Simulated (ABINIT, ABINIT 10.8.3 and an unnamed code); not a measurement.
# Excitons of CaO2 (I4/mmm): kernels and approximations

Aim: the absorption spectrum of CaO2 (I4/mmm) with electron-hole interaction, and what each part of the kernel does.

Main program and level: ABINIT 10.8.3 and the unnamed code; PBEsol and many-body steps on it, plane waves.

**1. Starting point**

Symmetry: I4/mmm, No. 139, tetragonal system. Conventional cell: a = 3.280 Å, b = 3.280 Å, c = 6.715 Å, α = 90.00°, β = 90.00°, γ = 90.00°. Nearest to Ca lie 10 O at 2.44 to 2.61 Å. Nearest to O lie 1 O at 1.50 Å and 5 Ca at 2.44 to 2.61 Å. Farther neighbours and most contacts between anions are not listed.

Coordinates:

```cif
data_structure
_symmetry_space_group_name_H-M 'I4/mmm'
_symmetry_Int_Tables_number 139
_cell_length_a 3.2802
_cell_length_b 3.2802
_cell_length_c 6.7151
_cell_angle_alpha 90.000
_cell_angle_beta 90.000
_cell_angle_gamma 90.000
_cell_volume 72.25
loop_
_atom_site_label
_atom_site_type_symbol
_atom_site_symmetry_multiplicity
_atom_site_Wyckoff_symbol
_atom_site_fract_x
_atom_site_fract_y
_atom_site_fract_z
_atom_site_occupancy
Ca1 Ca 2 b 0.50000 0.50000 0.00000 1
O1 O 4 e 0.50000 0.50000 0.38795 1
```

The cell and positions are those that the Materials Project relaxed with its own functionals (PBE, PBE+U or r2SCAN), kept fixed.

**2. Empty states on the mesh, 4×4×4 mesh, 32 bands**

This step: ABINIT 10.8.3; DFT, PBEsol, plane waves, norm-conserving pseudopotentials.

The sums over transitions need many empty states on a uniform mesh; this step solves for them.

Input file run.abi:

```
acell 3*1.0 Angstrom
rprim 
  -1.640122151100 1.640122151100 3.357568460000
  1.640122151100 -1.640122151100 3.357568460000
  1.640122151100 1.640122151100 -3.357568460000
ntypat 2
znucl 20 8
natom 3
typat 1 2 2
xred 
  0.500000000000 0.500000000000 0.000000000000
  0.887950980000 0.887950980000 0.000000000000
  0.112049020000 0.112049020000 0.000000000000
pp_dirpath "pseudos"
pseudos "Ca.upf, O.upf"
ecut 36
ngkpt 4 4 4
nshiftk 1
shiftk 0 0 0
kptopt 1
chksymbreak 0
iscf -2
irdden 1
istwfk *1
nband 32
nbdbuf 4
tolwfr 1e-09
nstep 60
prtvol 0
indata_prefix "in"
outdata_prefix "out"
tmpdata_prefix "tmp"
```

The run is started by

```bash
OMP_NUM_THREADS=1 mpirun -n 4 abinit run.abi > log
```

Numbers of over 12 decimals in the logs are rounded to 6 here.

Output:

```text
.Version 10.8.3 of ABINIT. v10.8.2 released Aug 2026.

 Symmetries : space group I4/m m m (#139); Bravais tI (body-center tetrag.)
[... echo of the input left out ...]
== DATASET  1 ==================================================================
-   mpi_nproc: 4, omp_nthreads: 1 (-1 if OMP is not activated)

--- !DatasetInfo
iteration_state: {dtset: 1, }
dimensions: {natom: 3, nkpt: 13, mband: 32, nsppol: 1, nspinor: 1, nspden: 1, mpw: 2540, }
cutoff_energies: {ecut:  36.0, pawecutdg:  -1.0, }
[...]
0.48330    0.48330    0.65979    0.76234    0.93167    0.93549    0.98075    0.98075
   1.00557    1.00557    1.13795    1.18155    1.23560    1.23560    1.28477    1.32167
 prteigrs : prtvol=0 or 1, do not print more k-points.

== END DATASET(S) ==============================================================
================================================================================

 -outvars: echo values of variables after computation  --------
            nband          32
             nkpt          13
          spgroup         139
 [... the other variables as echoed above ...]

 Calculation completed.
```

Elapsed: 9.9 s, on 4 MPI ranks of Arm Neoverse V1, shared host; peak memory 0.27 GiB; 39 s of CPU time.

This step gave:

| Item | Value |
| --- | --- |
| gap | 2.935 eV |
| k of the valence top | 0.5, 0.5, 0.5 |
| k of the conduction bottom | -0.25, -0.25, 0.25 |
| least direct gap | 2.936 eV |
| k points computed | 13 |
| lowest point of the top converged band, above the valence top | 25.84 eV |

On this mesh the gap is 2.935 eV.

The density comes from a self-consistent run that is not shown.

**3. Screening, 4×4×4 mesh, 28 bands, screening to 98 eV**

The RPA dielectric matrix is built and inverted for each q.

This step: RPA screening on PBEsol, plane waves, norm-conserving pseudopotentials.

run.abi: that of step 2 with these lines changed.

```diff
@@ -21,10 +21,11 @@
 chksymbreak 0
-iscf -2
-irdden 1
 istwfk *1
-nband 32
-nbdbuf 4
-tolwfr 1e-09
-nstep 60
-prtvol 0
+occopt 1
+irdwfk 1
+optdriver 3
+nband 28
+ecuteps 3.6
+inclvkb 2
+awtr 1
+symchi 1
 indata_prefix "in"
```

Output:

```text
.Version 10.8.3 of ABINIT. v10.8.2 released Aug 2026.

 Symmetries : space group I4/m m m (#139); Bravais tI (body-center tetrag.)
[... echo of the input left out ...]
== DATASET  1 ==================================================================
-   mpi_nproc: 4, omp_nthreads: 1 (-1 if OMP is not activated)

--- !DatasetInfo
iteration_state: {dtset: 1, }
dimensions: {natom: 3, nkpt: 13, mband: 28, nsppol: 1, nspinor: 1, nspden: 1, mpw: 2540, }
cutoff_energies: {ecut:  36.0, pawecutdg:  -1.0, }
[...]
--------------------------------------------------------------------------------
[... chi0 elements left out ...]
 For q-point:  0.000010 0.000020 0.000030
  dielectric constant =   3.3098
  dielectric constant without local fields =   3.5554

  Average fulfillment of the sum rule on Im[epsilon] for q-point    1 :     26.10  [%]
[... wings left out ...]
  q-point number  2        q = ( 0.250000, 0.000000, 0.000000) [r.l.u.]
--------------------------------------------------------------------------------
[... chi0 elements left out ...]
  Average fulfillment of the sum rule on Im[epsilon] for q-point    2 :     47.33  [%]

 [... 11 further q-points ...]
```

It took 37 s on 4 MPI ranks; peak memory 1.5 GiB; 2.5 min of CPU time.

Numbers from this step:

| Quantity | Value |
| --- | --- |
| ε∞ with local fields, on this mesh, along the program's q direction | 3.310 |
| the same without local fields | 3.555 |
| plasma frequency | 28.98 eV |
| plane waves in the screening matrix | 77 |

Local fields lower ε∞ by 7 %. On a Γ-centred mesh this coarse the value itself is usually too large, while a short band sum pulls it down.

**4. Self-energy, 4×4×4 mesh, 28 bands, screening to 98 eV**

The self-energy is evaluated for the states that the input lists, and the levels follow from it, in one-shot runs by the linearised quasiparticle equation.

This step: G0W0 on PBEsol, plane waves, norm-conserving pseudopotentials.

run.abi: that of step 3 with these lines changed.

```diff
@@ -24,8 +24,19 @@
 irdwfk 1
-optdriver 3
+optdriver 4
 nband 28
+gwcalctyp 0
+ecutsigx 36
+symsigma 1
+nkptgw 3
+kptgw 
+  0.5000000000 0.5000000000 0.5000000000
+  -0.2500000000 -0.2500000000 0.2500000000
+  0.0000000000 0.0000000000 0.0000000000
+bdgw 
+  10 13
+  10 13
+  10 13
 ecuteps 3.6
-inclvkb 2
-awtr 1
-symchi 1
+irdscr 1
+ppmodel 1
 indata_prefix "in"
```

Output:

```text
.Version 10.8.3 of ABINIT. v10.8.2 released Aug 2026.

 Symmetries : space group I4/m m m (#139); Bravais tI (body-center tetrag.)
[... echo of the input left out ...]
== DATASET  1 ==================================================================
-   mpi_nproc: 4, omp_nthreads: 1 (-1 if OMP is not activated)

--- !DatasetInfo
iteration_state: {dtset: 1, }
dimensions: {natom: 3, nkpt: 13, mband: 28, nsppol: 1, nspinor: 1, nspden: 1, mpw: 2540, }
cutoff_energies: {ecut:  36.0, pawecutdg:  -1.0, }
[...]
Band     E0 <VxcDFT>   SigX SigC(E0)      Z dSigC/dE  Sig(E)    E-E0       E
[...]
12   8.788 -13.094  -6.455  -3.472   0.858  -0.166 -10.377   2.717  11.506
       13   9.572 -20.399 -12.835  -3.809   0.802  -0.247 -17.388   3.012  12.584

== END DATASET(S) ==============================================================
================================================================================

 -outvars: echo values of variables after computation  --------
           etotal      0.0000000000E+00
            nband          28
             nkpt          13
          spgroup         139
 [... the other variables as echoed above ...]

 Calculation completed.
```

Run time: 34 s. Hardware: 4 MPI ranks; peak memory 7.8 GiB; 2.3 min of CPU time.

Numbers from this step:

```yaml
g0w0_gap_on_the_points_computed: 5.784 eV
starting_gap_on_the_mesh: 2.935 eV
k_of_the_valence_top: 0.5, 0.5, 0.5
k_of_the_conduction_bottom: 0.5, 0.5, 0.5
least_direct_g0w0_gap_on_the_computed_points: 5.784 eV
```

The gap on the mesh goes from 2.93 eV to 5.78 eV, a correction of +2.85 eV.

The gap opens by 2.849 eV; the next steps shift the empty bands rigidly by 2.849 eV.

**5. Excitons**

Optical absorption needs the electron-hole interaction, solved here in a basis of vertical transitions on the mesh.

This step: Bethe-Salpeter equation on PBEsol with a scissors shift, plane waves, norm-conserving pseudopotentials.

run.abi: that of step 4 with these lines changed.

```diff
@@ -24,19 +24,17 @@
 irdwfk 1
-optdriver 4
-nband 28
-gwcalctyp 0
-ecutsigx 36
-symsigma 1
-nkptgw 3
-kptgw 
-  0.5000000000 0.5000000000 0.5000000000
-  -0.2500000000 -0.2500000000 0.2500000000
-  0.0000000000 0.0000000000 0.0000000000
-bdgw 
-  10 13
-  10 13
-  10 13
+optdriver 99
+bs_calctype 1
+mbpt_sciss 2.849 eV
+bs_loband 7
+nband 18
+bs_exchange_term 1
+bs_coulomb_term 11
+bs_coupling 0
+bs_algorithm 1
+bs_freq_mesh 0 12 0.1 eV
+zcut 0.15 eV
 ecuteps 3.6
+ecutwfn 18
+inclvkb 2
 irdscr 1
-ppmodel 1
 indata_prefix "in"
```

Output:

```text
.Version 10.8.3 of ABINIT. v10.8.2 released Aug 2026.

 Symmetries : space group I4/m m m (#139); Bravais tI (body-center tetrag.)
[... echo of the input left out ...]
== DATASET  1 ==================================================================
-   mpi_nproc: 4, omp_nthreads: 1 (-1 if OMP is not activated)

--- !DatasetInfo
iteration_state: {dtset: 1, }
dimensions: {natom: 3, nkpt: 13, mband: 18, nsppol: 1, nspinor: 1, nspden: 1, mpw: 904, }
cutoff_energies: {ecut:  18.0, pawecutdg:  -1.0, }
electrons: {nelect:   2.20000000E+01, charge:   0.00000000E+00, occopt:   1.00000000E+00, tsmear:   1.00000000E-02, }

 Exciton: Calculation of dielectric properties by solving the Bethe-Salpeter equation
 in frequency domain and reciprocal space on a transitions basis set.
 Based on a program developed by L. Reining, V. Olevano, F. Sottile,
 S. Albrecht, and G. Onida. Incorporated in ABINIT by M. Giantomassi.

.Using double precision arithmetic ; gwpc =  8

[... cell and pseudopotentials left out ...]
--------------------------------------------------------------------------------

 ==== K-mesh for the wavefunctions ====
 Number of points in the irreducible wedge :    13
[... list of points left out ...]
 Together with 16 symmetry operations and time-reversal symmetry
 yields    64 points in the full Brillouin Zone.

 ==== Q-mesh for the screening function ====
 Number of points in the irreducible wedge :    13
[... list of points left out ...]
 Together with 16 symmetry operations and time-reversal symmetry
 yields    64 points in the full Brillouin Zone.

 vcoul_init : cutoff-mode = AUXILIARY_FUNCTION
 q-points for optical limit:   1
     1)      0.000010    0.000020    0.000030
 setmesh: FFT mesh size selected  =    15x   15x   15
          total number of points  =         3375

 ==== Fundamental parameters for the solution of the Bethe-Salpeter equation: ====
 Algorithm: Direct diagonalization.
 Dimension of the v, W matrices,  npweps  = 77
 Cutoff for the wavefunctions,    npwwfn  = 901
 Number of k-points in the IBZ,   nkibz   = 13
 Highest empty band included,     nband   = 18
 === Spin UP ===
 Number of resonant transitions          2240
 Lowest occupied state                   7
 Highest occupied state                  11
 Lowest unoccupied state                 12
 Highest unoccupied state                18
 Minimum frequency [eV]           Emin    =   0.00
 Maximum frequency [eV]           Emax    =  12.00
 Frequency step [eV]              dE      =   0.10
 Lorentzian broadening [eV]       eta     =   0.15
 RPA L0 with KS energies and KS wavefunctions
 Scissors operator energy [eV] =          2.85
 Local fields effects (v term) included
 Excitonic effects (W term) included
 Full W_GG' included
 W is read from an external SCR file
 Resonant-only calculation (Hermitian case)

 Calculating epsilon_Macro(q-->0,w), along the following directions:
 q = (  0.886455  0.000000  0.000000) [r.l.u.]
 q = (  0.000000  0.886455  0.000000) [r.l.u.]
 q = (  0.000000  0.000000  0.697606) [r.l.u.]
 q = ( -0.493282  0.493282  0.493282) [r.l.u.]
 q = (  0.493282 -0.493282  0.493282) [r.l.u.]
 q = (  1.009820  1.009820 -1.009820) [r.l.u.]
 Number of electrons calculated from density =   21.9804; Expected =   22.0000
 average of density, n =  0.090157
 r_s =    1.3835
 omega_plasma =   28.9639 [eV]

. Writing resonant excitonic Hamiltonian on file out_BSR; file size=   0.04 [Gb].
 Direct diagonalization of the resonant excitonic Hamiltonian, Matrix size= 2240
. Using LAPACK sequential version.
 Excitonic eigenvalues in eV up to n=   32
   4.32533   4.39467   4.92518   4.92646   4.97434   4.98180   5.04525   5.07099
   5.09926   5.11667   5.12743   5.13860   5.22176   5.22278   5.24665   5.25010
   5.29443   5.29525   5.41026   5.41170   5.50243   5.51203   5.52855   5.53846
   5.55042   5.56473   5.57014   5.59167   5.59220   5.60872   5.62517   5.63448

 First excitonic eigenvalue=    4.33 [eV]
 Last  excitonic eigenvalue=   21.81 [eV]

 GW  direct gap       5.78  0.00 [eV]
 EXC direct gap       4.33  0.00 [eV]
 EXC binding energy   1.46  0.00 [eV]

 Excitonic eigenvalues up to the GW energy gap [eV]
  1 (  4.33  0.00)
  2 (  4.39  0.00)
  3 (  4.93  0.00)
  4 (  4.93  0.00)
  5 (  4.97  0.00)
  6 (  4.98  0.00)
[...]
37 (  5.72  0.00)
 38 (  5.72  0.00)
 39 (  5.76  0.00)

 Macroscopic dielectric function:
 omega [eV] <KS_RPA_nlf>  <GW_RPA_nlf>  <BSE>
   0.0000   3.1515   0.0000   2.5534   0.0000   2.7048   0.0000
   0.1000   3.1520   0.0015   2.5535   0.0004   2.7051   0.0007
   0.2000   3.1536   0.0031   2.5540   0.0009   2.7057   0.0013
   0.3000   3.1561   0.0047   2.5547   0.0013   2.7068   0.0020
   0.4000   3.1598   0.0063   2.5558   0.0018   2.7084   0.0027
   0.5000   3.1645   0.0079   2.5571   0.0023   2.7104   0.0034
   0.6000   3.1703   0.0096   2.5588   0.0027   2.7129   0.0041
   0.7000   3.1772   0.0113   2.5607   0.0032   2.7159   0.0048
   0.8000   3.1853   0.0132   2.5630   0.0036   2.7193   0.0055
   0.9000   3.1947   0.0151   2.5656   0.0041   2.7232   0.0062

 Writing KS-RPA macroscopic dielectric function without local fields to file: out_RPA_NLF_MDF
 Writing GW-RPA macroscopic dielectric function without local fields to file: out_GW_NLF_MDF
 Writing EXC Macroscopic dielectric function to file: out_EXC_MDF

== END DATASET(S) ==============================================================
================================================================================

 -outvars: echo values of variables after computation  --------
           etotal      0.0000000000E+00
            nband          18
             nkpt          13
          spgroup         139
 [... the other variables as echoed above ...]

 Calculation completed.
```

It took 73 s on 4 MPI ranks; peak memory 0.37 GiB.

Numbers from this step:

* direct gap of the transition levels: 5.785 eV
* transitions in the window: 2240
* first strong exciton (over a fiftieth of the strongest listed): 4.325 eV
* lowest state: 4.325 eV
* binding of the lowest state below the direct gap: 1.460 eV
* Coulomb term of one mesh cell: 0.9344 eV

The binding is 1.6 times the screened Coulomb term of one mesh cell (0.93 eV), so it is not shown settled.

The lowest state lies at 4.325 eV, 1.460 eV under the direct gap.

Lines within 3 meV are set at the lowest of them, and the highest group, which the list may cut short, is left out. Exciton lines, with heights relative to the strongest:

```
position (eV)  lines merged  oscillator strength, relative
        4.325             1                            100
        4.395             1                             89
        4.925             2                            0.0
        4.974             1                            0.9
        4.982             1                            7.0
        5.045             1                             56
        5.071             1                             34
        5.099             1                             13
        5.117             1                            3.7
        5.127             1                            2.4
        5.139             1                            0.5
        5.222             2                             59
        5.247             1                            1.5
```

The ε₂ has structure finer than the step of the table below, so its rows give means over 0.5 eV, whole bins alone (the curve runs from 0 to 11.9 eV). Peaks (eV: height): BSE 5.60: 2.29, 7.80: 3.60, 8.60: 5.03, 10.70: 3.41, 11.50: 2.54; no electron-hole interaction 6.50: 1.97, 9.90: 5.26, 11.50: 8.26; Kohn-Sham, no shift 3.70: 1.86, 7.00: 5.33, 8.70: 8.03.

Mean over the three Cartesian directions of q; broadening 0.15 eV; transition window only. Limits: finite bands, cutoff and mesh; coarse k mesh; exciton not shown settled in the k mesh. The ε₂ by photon energy; means over each step:

```
photon energy (eV)      BSE  no electron-hole interaction  Kohn-Sham, no shift
               0.5  0.00350                       0.00238              0.00846
               1.0  0.00720                       0.00485               0.0183
               1.5   0.0114                       0.00754               0.0321
               2.0   0.0166                        0.0106               0.0572
               2.5   0.0234                        0.0141                0.144
               3.0   0.0337                        0.0186                0.600
               3.5   0.0538                        0.0245                 1.29
               4.0    0.151                        0.0331                 1.34
               4.5    0.325                        0.0474                0.497
               5.0    0.537                        0.0789                0.501
               5.5     1.71                         0.242                0.661
               6.0     1.20                         0.733                 1.84
               6.5    0.596                          1.55                 2.38
               7.0    0.646                          1.03                 4.43
               7.5     1.56                         0.467                 4.12
               8.0     2.85                         0.545                 4.22
               8.5     4.20                         0.916                 6.60
               9.0     4.24                          1.95                 5.33
               9.5     3.89                          2.89                 3.05
              10.0     3.15                          4.79                 2.12
              10.5     3.00                          3.94                 2.24
              11.0     2.40                          4.66                 2.82
              11.5     2.10                          6.78                 2.81
```

[end of part 1 of 3]

[Paths, hosts, dates, memory and timing lines, banners, echoed tables and standing remarks are left out of the program output.]

[Logs are printed without paths, hosts, clocks, repeated set-up lines and the standing remarks that a program may print on its own settings, such as how far it seeks lower states.]

[Runs of the session that timed out or met a known fault of the program may be left out.]

[Hosts, paths, dates, database ids (printed as entryN), source tags and the programs' standing remarks are cut or masked in the printed files.]

[G0W0 gaps are taken among the corrected bands and points alone; a level outside them can change the order at an edge.]

[Where the unnamed code stands beside ABINIT at settings called matched, ABINIT's density can come from a denser mesh and the files from another edition; pairs whose starting gaps differed by over 0.03 eV were left out, so agreement reads better than it is.]
